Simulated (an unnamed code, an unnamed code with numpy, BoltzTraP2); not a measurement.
# RbLuS2: band edges, effective masses and transport, part 2 of 2

Aim: where do the bands of RbLuS2 have their extrema, how heavy are electrons and holes, and what Seebeck coefficient follows?

unnamed code; DFT PBEsol, scalar-relativistic, plane waves, PAW.

So far, gap on the ground-state mesh (eV): step 2 (a first look on a coarse mesh) 2.18; step 3 (relaxing the atoms, k-mesh 9×9×9, smearing width 0.02 eV) 2.23.

## 5. Curvature at the band edges

Central differences along 13 directions give the curvature at each extremum. Two step lengths are used, which the caption names.

input.yaml

```yaml
crystal:
  lattice:
    - [1.9954998884, 1.1521022311, 7.6126670252]
    - [-1.9954998884, 1.1521022311, 7.6126670252]
    - [0.0, -2.3042049622, 7.6126669496]
  atoms:
    - { symbol: Rb, position: [1.0, 0.0, 0.0] }
    - { symbol: Lu, position: [0.5, 0.5, 0.5] }
    - { symbol: S, position: [0.2292711957, 0.2292711957, 0.2292711957] }
    - { symbol: S, position: [0.7707288043, 0.7707288043, 0.7707288043] }
kpoints:
  mp_grid: { grid: [9, 9, 9] }
hamiltonian:
  xc: pbesol
scf:
  occupations: { method: gaussian, width: 0.01 }
  n_extra_bands: 10
output:
  eigenvalues: true
  eigenstates:
    kpoints:
      - [0.0, -0.5, -0.5]
      - [0.002540749, -0.502540749, -0.5]
      - [0.001466902, -0.498533098, -0.502933805]
      - [0.009692749, -0.490307251, -0.490307251]
      - [0.002833838, -0.500759325, -0.502074513]
      - [0.000759325, -0.502833838, -0.497925487]
      - [0.008650389, -0.494942773, -0.493146192]
      - [-0.005057227, -0.508650389, -0.506853808]
      [... 151 more points cut here ...]
checkpoint:
  read: start.run
  write: ck
  compress: false
  write_wavefunctions: false
  write_every: 100000
```

Started as:

```sh
dft run input.yaml --threads 2 --pin off --max-ram 5120MiB --backend cpu --events-out ev --progress --plain --runs-dir out
```

Numbers of over 12 decimals in the logs are rounded to 6 here.

Log:

```text
[...]
Crystal: 4 atoms, lattice volume = 105.010 Å³
Basis set: ecut = 420 eV, 2065 PW (Γ), FFT grids on a1−a3, a2−a3, a3
Bands: 33, of which v1, the nominal top of the filled ones, is band 23 counted from 1 (22 counted from 0)
Symmetry: 12 space group operations
[...]
k-points: 85 of 729
[...]
SCF iter   2: F=-19605.665760 eV  HF=-19605.665760 eV  |F-HF|=2.80e-10  |Δ(HF+E_count)|=   5.41e-7  Δρ=6.81e-7  dr2=2.38e-10  ethr=1.87e-12  ⟨swp⟩=9.1  Hψ=17287  notcnv=0
SCF 1 converged in 2 iterations: F = -19605.665760 eV  dr2 = 2.38e-10
[...]
SCF converged after 2 iterations
Free energy (F): -19605.665760 eV
[...]
Internal energy: -19605.665760 eV  (E = F + TS)
E sigma→0 (E₀):  -19605.665760 eV
Fermi energy:    8.117544 eV
[...]
--- Band table (eV; the first three rows and the last of 85) ---
  k-point 0: bands = [... 19 lower, 5.2423, 6.7455, 7.0035, 7.0035, 10.0419, 10.5916, 10.6515, 10.6515, ... 6 higher]
  k-point 1: bands = [... 19 lower, 5.2893, 6.4124, 6.7610, 6.8375, 10.3591, 10.4693, 10.9281, 11.1080, ... 6 higher]
  k-point 2: bands = [... 19 lower, 5.3989, 5.4793, 6.4968, 6.6687, 10.1256, 10.9958, 11.5268, 11.7983, ... 6 higher]
  k-point 84: bands = [... 19 lower, 5.3175, 6.2814, 6.4794, 6.7776, 10.3153, 10.9632, 10.9859, 11.3798, ... 6 higher]
```

The job ended after 16 s (2 threads of Intel Xeon Platinum 8259CL at 2.50GHz (Skylake/Cascade Lake), shared host; peak memory 0.58 GiB).

This step gave:

```yaml
gap: 2.197 eV
least_direct_gap_at_the_extrema: 2.989 eV
```

Principal masses from central differences at 0.008 and 0.03 1/Å; none where several bands meet, where no mass tensor could be fitted or where the gap at the point is too small for a parabola. Band extrema:

```tsv
band	point	k1	k2	k3	valleys in the zone	degeneracy	E - E_VBM (eV)	direct gap there (eV)	m1 (m_e)	m2 (m_e)	m3 (m_e)	DOS mass of one valley (m_e)	conductivity mass (m_e)	non-parabolicity (1/eV)
conduction	F	0	-0.5	-0.5	3	1	2.197	2.989	0.294	0.496	1.73	0.632	0.5	-
conduction	Γ	0	0	0	1	1	3.038	3.038	0.27	0.388	0.388	0.344	0.338	-
valence	Γ	0	0	0	1	2	0	3.038	-	-	-	-	-	-
```

Cartesian directions of the cell. Directional masses, by row:

```tsv
band	point	branch from the edge	offset from the edge (eV)	m along 100 (m_e)	m along 010 (m_e)	m along 001 (m_e)	m along 110 (m_e)	m along 101 (m_e)	m along 011 (m_e)	m along 111 (m_e)
conduction	F	1	0	0.624	0.357	0.634	0.856	0.975	0.534	1.41
conduction	Γ	1	0	0.388	0.388	0.27	0.388	0.318	0.318	0.338
valence	Γ	1	0	0.814	0.816	2.9	0.815	1.29	1.07	1.2
valence	Γ	2	0	0.214	0.214	2.9	0.214	0.398	0.424	0.302
```

The band alignment (eV, zero at the valence-band maximum):

```tsv
	energy (eV)
conduction F	2.20
conduction Γ	3.04
valence Γ	0.00
valence Γ	0.00
```

The refined gap is 2.197 eV, 31 meV under the value on the ground-state mesh, which misses an extremum. Spin–orbit coupling is left out, and with these heavy atoms it can move the edges and change the masses.

## 6. Transport from the interpolated bands

The bands are interpolated by star functions and summed on a fine mesh. With rigid bands and one relaxation time τ, the Seebeck coefficient is free of τ and the conductivities scale with it.

This step: DFT PBEsol, scalar-relativistic, plane waves, PAW (unnamed code with numpy post-processing).

Numbers from this step:

```yaml
hole_density_of_states_mass_at_300_k: 1.62 m_e, all valleys
electron_density_of_states_mass_at_300_k: 1.33 m_e, all valleys; rough where light
gap_used: 2.197 eV
```

Rigid bands, constant relaxation time; rows that the mesh does not resolve are left out; y agrees with x. Transport, by row, the first 40 of 48 rows:

```tsv
T (K)	doping (cm^-3, + holes)	mu - E_VBM (eV)	S x (uV/K)	S z (uV/K)	sigma/tau x (1/(Ω m s))	sigma/tau z (1/(Ω m s))	kappa_e/tau x (W/(m K s))	kappa_e/tau z (W/(m K s))	S² sigma/tau x (W/(m K² s))	S² sigma/tau z (W/(m K² s))	R_H, B along z (cm³/C)	Lorenz number (1e-8 V²/K²)	conductivity mass (m_e)	minority/majority carriers	mean S with tau ~ 1/DOS (uV/K)
300	-1.00e21	2.45	-43.1	-37.5	5.51e19	3.45e19	3.91e14	2.40e14	1.02e11	4.86e10	-0.00429	2.35	0.584	3.50e-43	-22.7
300	-3.00e20	2.311	-87.5	-83.9	1.74e19	1.18e19	1.15e14	7.64e13	1.33e11	8.32e10	-0.0145	2.19	0.545	2.60e-40	-57.4
300	-1.00e20	2.244	-153.9	-150.9	5.90e18	4.11e18	3.57e13	2.43e13	1.40e11	9.35e10	-0.0437	2.01	0.531	1.00e-38	-115.4
300	-3.00e19	2.198	-245.2	-242.5	1.78e18	1.25e18	1.02e13	7.00e12	1.07e11	7.37e10	-0.146	1.9	0.527	2.10e-37	-200.6
300	-1.00e19	2.165	-335.9	-333.4	5.96e17	4.19e17	3.36e12	2.30e12	6.72e10	4.66e10	-0.438	1.87	0.525	2.20e-36	-288.8
300	-3.00e18	2.132	-438.2	-435.8	1.79e17	1.26e17	1.00e12	6.86e11	3.43e10	2.39e10	-1.46	1.85	0.524	2.60e-35	-390.1
300	-1.00e18	2.103	-532.5	-530	5.96e16	4.20e16	3.33e11	2.28e11	1.69e10	1.18e10	-4.38	1.85	0.524	2.40e-34	-484
300	-1.00e17	2.043	-730.7	-728.3	5.96e15	4.20e15	3.33e10	2.28e10	3.18e9	2.23e9	-43.8	1.85	0.524	2.40e-32	-682.1
300	1.00e17	0.1615	761.6	717.3	5.00e15	5.94e14	2.85e10	2.31e9	2.90e9	3.06e8	95.7	1.87	0.798	2.40e-32	692.4
300	1.00e18	0.1018	563.4	519	5.00e16	5.93e15	2.85e11	2.31e10	1.59e10	1.60e9	9.56	1.87	0.798	2.40e-34	494.3
300	3.00e18	0.0731	469.2	424.6	1.50e17	1.77e16	8.55e11	6.93e10	3.30e10	3.19e9	3.18	1.87	0.799	2.60e-35	400.2
300	1.00e19	0.0409	367	321.8	4.98e17	5.81e16	2.85e12	2.30e11	6.70e10	6.01e9	0.949	1.88	0.803	2.30e-36	298.7
300	3.00e19	0.0095	276.5	229.9	1.48e18	1.66e17	8.51e12	6.84e11	1.13e11	8.79e9	0.312	1.89	0.812	2.30e-37	210.2
300	1.00e20	-0.0312	185.2	134.9	4.80e18	4.75e17	2.78e13	2.22e12	1.65e11	8.64e9	0.0898	1.91	0.839	1.40e-38	126.5
300	3.00e20	-0.0828	112.4	64.1	1.37e19	9.64e17	7.85e13	6.69e12	1.73e11	3.96e9	0.0283	1.93	0.896	6.30e-40	76.4
300	1.00e21	-0.1844	39.4	150	3.77e19	2.15e18	2.43e14	2.97e13	5.85e10	4.83e10	0.00848	2.21	1.09	3.70e-42	9
600	-1.00e21	2.441	-83.7	-70.6	5.43e19	3.31e19	7.26e14	3.99e14	3.81e11	1.65e11	-0.00426	2.18	0.596	5.50e-22	-46
600	-3.00e20	2.292	-153	-144.4	1.70e19	1.12e19	2.08e14	1.26e14	3.99e11	2.34e11	-0.0144	2	0.56	3.30e-20	-109.1
600	-1.00e20	2.206	-234.8	-227.4	5.76e18	3.88e18	6.68e13	4.14e13	3.18e11	2.01e11	-0.0435	1.89	0.549	5.10e-19	-186.8
600	-3.00e19	2.133	-333.6	-326.7	1.74e18	1.18e18	1.97e13	1.23e13	1.93e11	1.26e11	-0.145	1.85	0.545	7.00e-18	-283.5
600	-1.00e19	2.073	-426.8	-420	5.80e17	3.95e17	6.52e12	4.08e12	1.06e11	6.97e10	-0.435	1.83	0.543	6.70e-17	-376
600	-3.00e18	2.01	-530.1	-523.3	1.74e17	1.19e17	1.95e12	1.22e12	4.89e10	3.25e10	-1.45	1.83	0.543	7.60e-16	-479
600	-1.00e18	1.953	-624.6	-617.8	5.81e16	3.96e16	6.51e11	4.07e11	2.27e10	1.51e10	-4.36	1.83	0.543	6.90e-15	-573.4
600	-1.00e17	1.834	-822.9	-816.2	5.81e15	3.96e15	6.50e10	4.07e10	3.93e9	2.64e9	-43.6	1.83	0.543	6.90e-13	-771.7
600	1.00e17	0.3859	853.3	867.4	4.29e15	4.00e14	4.08e10	8.34e9	3.12e9	3.01e8	91.5	1.67	0.941	6.90e-13	793.4
600	1.00e18	0.2667	655	669.2	4.29e16	3.99e15	4.08e11	8.34e10	1.84e10	1.79e9	9.15	1.67	0.941	6.90e-15	595.1
600	3.00e18	0.2097	560.4	574.9	1.29e17	1.20e16	1.22e12	2.50e11	4.04e10	3.95e9	3.05	1.67	0.942	7.60e-16	500.6
600	1.00e19	0.1469	457	472.5	4.28e17	3.96e16	4.08e12	8.35e11	8.94e10	8.85e9	0.913	1.67	0.944	6.80e-17	397.5
600	3.00e19	0.0883	363.2	381.7	1.28e18	1.17e17	1.22e13	2.51e12	1.68e11	1.71e10	0.304	1.68	0.95	7.30e-18	304.7
600	1.00e20	0.0201	262.5	291.9	4.18e18	3.72e17	4.04e13	8.41e12	2.88e11	3.16e10	0.0904	1.71	0.969	5.80e-19	207
600	3.00e20	-0.0526	175	236.6	1.19e19	1.02e18	1.20e14	2.47e13	3.64e11	5.72e10	0.0299	1.78	1.02	4.80e-20	125.2
600	1.00e21	-0.1623	93.2	214.3	3.26e19	3.90e18	3.98e14	6.06e13	2.83e11	1.79e11	0.00929	2.07	1.22	1.70e-21	38.8
900	-1.00e21	2.423	-119.3	-96.6	5.33e19	3.08e19	1.01e15	4.73e14	7.58e11	2.88e11	-0.00422	2.02	0.616	1.00e-14	-70.4
900	-3.00e20	2.258	-200.3	-184	1.66e19	1.05e19	2.95e14	1.52e14	6.67e11	3.54e11	-0.0143	1.89	0.58	2.80e-13	-147.9
900	-1.00e20	2.15	-287.3	-272.7	5.61e18	3.61e18	9.65e13	5.11e13	4.63e11	2.69e11	-0.0431	1.83	0.57	3.40e-12	-233
900	-3.00e19	2.048	-388.2	-374.2	1.69e18	1.10e18	2.87e13	1.53e13	2.55e11	1.54e11	-0.144	1.81	0.566	4.20e-11	-333
900	-1.00e19	1.96	-482	-468.2	5.64e17	3.67e17	9.55e12	5.11e12	1.31e11	8.04e10	-0.432	1.8	0.565	3.90e-10	-426.5
900	-3.00e18	1.866	-585.5	-571.7	1.69e17	1.10e17	2.86e12	1.53e12	5.81e10	3.60e10	-1.44	1.8	0.565	4.40e-9	-529.9
900	-1.00e18	1.781	-680.1	-666.3	5.65e16	3.68e16	9.54e11	5.11e11	2.61e10	1.63e10	-4.32	1.79	0.565	4.00e-8	-624.4
900	-1.00e17	1.602	-878.5	-864.7	5.65e15	3.68e15	9.54e10	5.11e10	4.36e9	2.75e9	-43.2	1.8	0.565	4.00e-6	-822.8
```

Mean of the diagonal. Seebeck coefficient against p-type doping:

```tsv
p-type doping (cm^-3)	300 K (μV/K)	600 K (μV/K)	900 K (μV/K)
1.0e17	747	858	935
1.0e18	549	660	737
3.0e18	454	565	642
1.0e19	352	462	539
3.0e19	261	369	445
1.0e20	168	272	345
3.0e20	96.3	196	258
1.0e21	76.3	134	172
```

The density of states has structure finer than the step of the table below, so its rows give means over 0.2 eV, whole bins alone (the curve runs from -1.5 to 3.68 eV). Peaks (eV: height): -1.30: 4.45, -0.86: 5.24, -0.42: 3.68, 3.34: 2.62.

Density of states against energy, zero at the valence-band maximum; means over each step:

energy (eV), density of states (states/eV/cell) and a bar:
```
     -1.4       4.33 #############################
     -1.2       3.68 ########################
     -1.0       4.56 ##############################
     -0.8       4.41 #############################
     -0.6       3.18 #####################
     -0.4       3.12 #####################
     -0.2       1.14 #######
      0.0       0.19 #
      0.2       0.00 
      0.4       0.00 
      0.6       0.00 
      0.8       0.00 
      1.0       0.00 
      1.2       0.00 
      1.4       0.00 
      1.6       0.00 
      1.8       0.00 
      2.0       0.00 
      2.2       0.12 #
      2.4       0.57 ####
      2.6       0.98 ######
      2.8       1.37 #########
      3.0       1.49 ##########
      3.2       1.81 ############
      3.4       2.12 ##############
```

Settings: bands on 18×18×18 points, 3231 star functions (5 a point), sums on 120×120×120; no shift of the gap.

The thermal density-of-states mass of electrons, 1.3 mₑ, agrees with 1.3 mₑ from the curvature and the valley count.

## 7. The same bands in BoltzTraP2

A public code on the same bands checks the own sums.

This step: DFT PBEsol, scalar-relativistic, plane waves, PAW; rigid bands, constant relaxation time (BoltzTraP2 26.3.1).

Started as:

```sh
btp2 -vv -n 2 interpolate -m 3 -e -0.11 -E 0.11 boltztrap.boltztrap
btp2 -vv -n 2 integrate interpolation.bt2 300:801:250
```

Log:

```text
[... loader messages cut ...]
INFO    │ successfully loaded a VASP calculation
INFO    │ Fermi energy: 0.297753
INFO    │ Number of independent second-order linear response tensors: 2
INFO    │ Nvalence (before BANDANA) = 46.0
INFO    │ BANDANA output
INFO    │ 18 0.163803 0.194053 True
INFO    │ 19 0.172705 0.203490 True
INFO    │ 20 0.196449 0.248025 True
INFO    │ 21 0.204480 0.257376 True
INFO    │ 22 0.211630 0.257376 True
INFO    │ 23 0.338131 0.396501 True
INFO    │ 24 0.384739 0.431465 True
INFO    │ 25 0.391437 0.460233 True
INFO    │ 26 0.391437 0.480027 True
INFO    │ Nvalence (after BANDANA chops off low and high lying bands) = 10.0
INFO    │ there are 580 irreducible k points in the input
INFO    │ 1740 irreducible k points have been requested
INFO    │ 12 unique rotations
INFO    │ 20880 total k points in the sphere
INFO    │ 1853 irreducible k points have been generated
INFO    │ the interpolation took 0.945 s
INFO    │ about to save the results to <dir>
INFO    │ saving the results took 0.137 s
INFO    │ successfully loaded a BT2 calculation
INFO    │ Fermi energy: 0.297753
INFO    │ sucessfully loaded interpolation.bt2
INFO    │ rebuilding the bands took 2.15 s
INFO    │ computing the DOS took 1.26 s
INFO    │ smoothing the DOS took 0.00168 s
INFO    │ Temperatures: [300. 550. 800.]
INFO    │ Fermi level from DFT: 0.297753
INFO    │ Refined Fermi level: 0.297798
INFO    │ Intrinsic chemical potential for each T: [0.29779757 0.29779757 0.29779757]
INFO    │ Chemical potentials: [0.18723518 0.1877097  0.18818422 0.18865873 0.18913325 0.18960777
INFO    │  ...
INFO    │ computing the FD moments took 0.681 s
INFO    │ trace output file: interpolation.trace
INFO    │ conductivity/seebeck output file: interpolation.condtens
INFO    │ Hall coefficient output file: interpolation.halltens
INFO    │ JSON output file: interpolation.btj
```

Wall time 11 s (2 threads); peak memory 1.1 GiB.

Resolved: 1.6 or more steps of the interpolation mesh to the thermal or Fermi wavevector, and some 400 points in the thermal shell; interpolated between the rows of .condtens and .halltens to the stated doping; y agrees with x. Transport, by row:

```tsv
T (K)	doping (cm^-3, + holes)	mu - E_VBM (eV)	S x (uV/K)	S z (uV/K)	sigma/tau x (1/(Ω m s))	sigma/tau z (1/(Ω m s))	kappa_e/tau x (W/(m K s))	kappa_e/tau z (W/(m K s))	R_H xyz, B along z (cm³/C)	resolved by the mesh
300	-1.00e21	2.45	-41	-37.3	5.54e19	3.45e19	3.89e14	2.39e14	-0.00427	yes
300	-3.00e20	2.312	-88.7	-83.9	1.74e19	1.19e19	1.13e14	7.63e13	-0.0145	yes
300	-1.00e20	2.244	-153.7	-151	5.87e18	4.11e18	3.59e13	2.45e13	-0.044	no
300	-3.00e19	2.198	-244.4	-240.7	1.78e18	1.26e18	1.03e13	7.16e12	-0.147	no
300	-1.00e19	2.165	-335.1	-331.2	5.95e17	4.24e17	3.37e12	2.35e12	-0.44	no
300	-1.00e18	2.103	-531.7	-527.7	5.96e16	4.26e16	3.33e11	2.33e11	-4.4	no
300	1.00e18	0.1021	563.2	517	5.01e16	5.98e15	2.78e11	2.36e10	9.56	yes
300	1.00e19	0.0412	365.7	320.4	5.00e17	5.85e16	2.82e12	2.36e11	0.951	yes
300	3.00e19	0.0096	274	229.1	1.49e18	1.67e17	8.64e12	6.95e11	0.314	yes
300	1.00e20	-0.0312	184.3	134.7	4.77e18	4.74e17	2.88e13	2.23e12	0.0907	yes
300	3.00e20	-0.083	113.5	64.6	1.37e19	9.66e17	7.69e13	6.72e12	0.0281	yes
300	1.00e21	-0.1842	38.9	149	3.78e19	2.17e18	2.39e14	2.96e13	0.00851	yes
550	-1.00e21	2.443	-77.1	-65.6	5.45e19	3.34e19	6.74e14	3.80e14	-0.00426	yes
550	-3.00e20	2.296	-143.9	-135.8	1.71e19	1.14e19	1.93e14	1.19e14	-0.0145	yes
550	-1.00e20	2.214	-224.2	-217.2	5.77e18	3.94e18	6.18e13	3.91e13	-0.0437	yes
550	-3.00e19	2.146	-322.2	-315.5	1.74e18	1.20e18	1.82e13	1.16e13	-0.146	yes
550	-1.00e19	2.091	-415.2	-408.5	5.82e17	4.01e17	6.01e12	3.86e12	-0.438	yes
550	-1.00e18	1.98	-612.8	-606.2	5.82e16	4.02e16	5.98e11	3.85e11	-4.38	yes
550	1.00e18	0.2373	643.5	640.1	4.42e16	4.10e15	3.89e11	7.23e10	9.13	yes
550	1.00e19	0.1273	445.7	443.5	4.41e17	4.06e16	3.90e12	7.27e11	0.911	yes
550	3.00e19	0.0733	352.2	352.9	1.32e18	1.19e17	1.17e13	2.19e12	0.303	yes
550	1.00e20	0.0099	252.2	263.5	4.30e18	3.73e17	3.85e13	7.44e12	0.0898	yes
550	3.00e20	-0.0592	165.7	211.6	1.22e19	9.86e17	1.13e14	2.26e13	0.0294	yes
550	1.00e21	-0.1668	84.1	209	3.34e19	3.68e18	3.75e14	5.76e13	0.00916	yes
800	-1.00e21	2.43	-108.2	-88.7	5.37e19	3.16e19	9.24e14	4.56e14	-0.00424	yes
800	-3.00e20	2.271	-186.2	-172.3	1.68e19	1.08e19	2.67e14	1.46e14	-0.0144	yes
800	-1.00e20	2.17	-271.9	-259.5	5.66e18	3.72e18	8.69e13	4.88e13	-0.0434	yes
800	-3.00e19	2.078	-372.3	-360.4	1.70e18	1.13e18	2.58e13	1.46e13	-0.145	yes
800	-1.00e19	2	-466	-454.2	5.69e17	3.78e17	8.57e12	4.87e12	-0.435	yes
800	-1.00e18	1.84	-663.9	-652.2	5.69e16	3.78e16	8.53e11	4.87e11	-4.35	yes
800	1.00e18	0.3924	694	759.2	3.78e16	4.06e15	4.86e11	1.04e11	9.46	yes
800	1.00e19	0.233	496	562	3.77e17	4.05e16	4.88e12	1.03e12	0.946	yes
800	3.00e19	0.156	401.9	469.9	1.12e18	1.21e17	1.46e13	3.08e12	0.315	yes
800	1.00e20	0.0684	300.3	374.5	3.68e18	4.00e17	4.87e13	9.95e12	0.0944	yes
800	3.00e20	-0.0198	211.4	299.9	1.05e19	1.20e18	1.46e14	2.72e13	0.0315	yes
800	1.00e21	-0.14	127.5	226.3	2.96e19	4.53e18	4.76e14	6.76e13	0.00973	yes
```

Where its mesh resolves the carriers it lies within 2 µV/K of the own sums, in the mean over directions.

## 8. What came out

* gap: 2.197 eV, indirect
* valence-band maximum: Γ
* conduction-band minimum: F
* electron masses (mₑ): 0.294, 0.496, 1.73
* electron valleys: 3
* hole masses along [100], from the top branch down (mₑ): 0.814, 0.214
* hole masses along [001], from the top branch down (mₑ): 2.9, 2.9
* Seebeck coefficient at 300 K, n-type 1e19 cm⁻³ (x, y, z): -336, -336, -333 µV/K
* Seebeck coefficient at 300 K, p-type 1e19 cm⁻³ (x, y, z): 367, 367, 322 µV/K

**Reading.** RbLuS2 has an indirect gap of 2.20 eV at this level, from Γ to F, with conductivity masses of 0.5 mₑ (from the curvature) for electrons and 0.80 mₑ (thermal average) for holes. The conduction valley is strongly anisotropic: its heaviest mass is 5.9 times its lightest. The valence top is 2-fold degenerate, so holes have several branches whose masses depend on direction. At 1e20 cm⁻³ and 300 K the power factor over τ is about equal for electrons and holes. BoltzTraP2 and the finer own interpolation differ by 1 µV/K in the median over 8 shared points, 2 at most. Between 1e17 and 1e18 cm⁻³ the Seebeck coefficient of holes falls by 198 µV/K, the (k/e) ln 10 = 198 µV/K a decade of a non-degenerate gas. Semilocal functionals usually give gaps that are too small, and light masses that are too light along with them. Spin–orbit coupling is left out, which can shift and split bands of the heavier elements. The cell is held at the given size, where this functional leaves a pressure of -1.7 GPa; gaps, masses and elastic constants belong to that cell.

[Launcher and loader lines and one remark on files are left out of these logs.]

[Logs are printed without paths, hosts, clocks, repeated set-up lines and the standing remarks that a program may print on its own settings, such as how far it seeks lower states.]

[Hosts, paths, dates, database ids (printed as entryN), source tags and the programs' standing remarks are cut or masked in the printed files.]
